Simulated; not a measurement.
## KCl (Pm-3m): heat capacity C_V against temperature, fitted and tested on a withheld row

System: KCl (Pm-3m), 1 K and 1 Cl in the cell. Cell as run: a = 3.636, b = 3.636, c = 3.636 Å, angles 90.0, 90.0, 90.0°, 2 atoms. From the study “Lattice dynamics of KCl (Pm-3m)”.

Method: DFT LDA, scalar-relativistic, plane waves, PAW; PAW set soft_1. Settings shared by all rows: cutoff 420 eV, 8×8×8 k-mesh, 4×4×4 q-mesh, fixed occupations, PAW set soft 1. Without the field, the optical modes at Γ form one degenerate level at 136 cm⁻¹. With the macroscopic field of the longitudinal modes the top of the zone-centre spectrum lies at 214 cm⁻¹, against 136 cm⁻¹ without it. These are harmonic frequencies at zero temperature: anharmonic shifts, linewidths and thermal expansion are left out.

Harmonic thermodynamic functions per atom, from the density of states. Interpolated from a 4×4×4 q mesh.

Results; the value marked ? is withheld:

```
temperature (K)  heat capacity C_V (J/mol-atom/K)
              0                              0.00
             50                             10.15
            100                             19.15
            200                             23.27
            300                             24.18
            400                             24.51
            500                                 ?
            600                             24.75
            700                             24.80
            800                             24.83
            900                             24.86
           1000                             24.87
```

Fit the rows given and predict the heat capacity C_V at temperature = 500 K.

**Law.** At high temperature the harmonic heat capacity approaches 3R as C_V = 3R (1 − Θ²/20T² + b/T⁴), a parabola in 1/T², with Θ the second-moment Debye temperature. Only rows above 0.85 × 3R are used. In symbols, C_V = c0 + c1 w + c2 w², w = 10⁴/T², with heat capacity C_V in J/mol-atom/K.

**Fit.** Least squares on 8 rows gives c0 = 24.942, c1 = -6.9886 and c2 = 1.2018.

```
temperature (K)         w  computed     fit  computed − fit
            200      0.25     23.27  23.270           0.000
            300   0.11111     24.18  24.180           0.000
            400    0.0625     24.51  24.510           0.000
            600  0.027778     24.75  24.749           0.001
            700  0.020408     24.80  24.800           0.000
            800  0.015625     24.83  24.833          -0.003
            900  0.012346     24.86  24.856           0.004
           1000      0.01     24.87  24.872          -0.002
```

The intercept, 24.94, stands against 3R = 24.94 J/(mol K). From the linear term, Θ = √(−20 × 10⁴ c1 / c0) = 237 K.

**Prediction.** At temperature = 500 K, w = 0.04, so the law predicts 24.664 J/mol-atom/K. The computed value is 24.66 J/mol-atom/K, within one unit of its last digit of the prediction. The row lies between fitted rows, so this is an interpolation. The miss is of the size of the rounding of the printed values.

The run (DFPT phonons, LDA, KCl, 2 atoms, k-mesh 8×8×8, cutoff 420 eV, q-mesh 4×4×4) took 67 s on 4 threads of Arm Neoverse V2, shared host.

[Logs are printed without paths, hosts, clocks, repeated set-up lines and the standing remarks that a program may print on its own settings, such as how far it seeks lower states.]

[Hosts, paths, dates, database ids (printed as entryN), source tags and the programs' standing remarks are cut or masked in the printed files.]
